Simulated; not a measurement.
# Tc (P6_3/mmc, 2 atoms in the cell): heat capacity C_V against temperature, fitted and tested on a withheld row

System: Tc (P6_3/mmc, 2 atoms in the cell), 2 Tc in the cell. Cell as run: a = 2.724, b = 2.724, c = 4.359 Å, angles 90.0, 90.0, 120.0°, 2 atoms. From the study “Tc (P6_3/mmc, 2 atoms in the cell): from the cell to its phonons”.

Method: DFT PBEsol, scalar-relativistic, plane waves, PAW. Settings shared by all rows: cutoff 500 eV, 21×21×12 k-mesh, 3×3×2 q-mesh, Methfessel-Paxton occupations, smearing width 0.2 eV, PAW set dft. The q mesh stands for a supercell only 8.2 Å across, so branches between the solved wavevectors are rough. These are harmonic frequencies at zero temperature: anharmonic shifts, linewidths and thermal expansion are left out.

Harmonic thermodynamic functions per atom, from the density of states. Interpolated from a 3×3×2 q mesh, rough between the solved points.

Results; the value marked ? is withheld:

```tsv
temperature (K)	heat capacity C_V (J/mol-atom/K)
0	0.00
50	5.62
100	15.59
200	21.96
300	?
400	24.14
500	24.43
600	24.58
700	24.68
800	24.74
900	24.78
1000	24.81
```

Choose a law, fit it, and give the withheld heat capacity C_V (temperature = 300 K).

**Law.** At high temperature the harmonic heat capacity approaches 3R as C_V = 3R (1 − Θ²/20T² + b/T⁴), a parabola in 1/T², with Θ the second-moment Debye temperature. Only rows above 0.85 × 3R are used. In symbols, C_V = c0 + c1 w + c2 w², w = 10⁴/T², with heat capacity C_V in J/mol-atom/K.

**Fit.** Least squares on 8 rows gives c0 = 24.9423, c1 = -13.09 and c2 = 4.642.

```tsv
temperature (K)	w	computed	fit	computed − fit
200	0.25	21.96	21.960	0.000
400	0.0625	24.14	24.142	-0.002
500	0.04	24.43	24.426	0.004
600	0.027778	24.58	24.582	-0.002
700	0.020408	24.68	24.677	0.003
800	0.015625	24.74	24.739	0.001
900	0.012346	24.78	24.781	-0.001
1000	0.01	24.81	24.812	-0.002
```

The intercept, 24.94, stands against 3R = 24.94 J/(mol K). From the linear term, Θ = √(−20 × 10⁴ c1 / c0) = 324 K.

**Prediction.** At temperature = 300 K, w = 0.11111, so the law predicts 23.545 J/mol-atom/K. The computed value is 23.55 J/mol-atom/K, within one unit of its last digit of the prediction. The row lies between fitted rows, so this is an interpolation. The miss is of the size of the rounding of the printed values.

Measured cost: 2.7 min on 8 threads of Arm Neoverse V1, shared host (DFPT phonons, PBEsol, Tc, 2 atoms, k-mesh 21×21×12, cutoff 500 eV, q-mesh 3×3×2).

[Logs are printed without paths, hosts, clocks, repeated set-up lines and the standing remarks that a program may print on its own settings, such as how far it seeks lower states.]

[Hosts, paths, dates, database ids (printed as entryN), source tags and the programs' standing remarks are cut or masked in the printed files.]
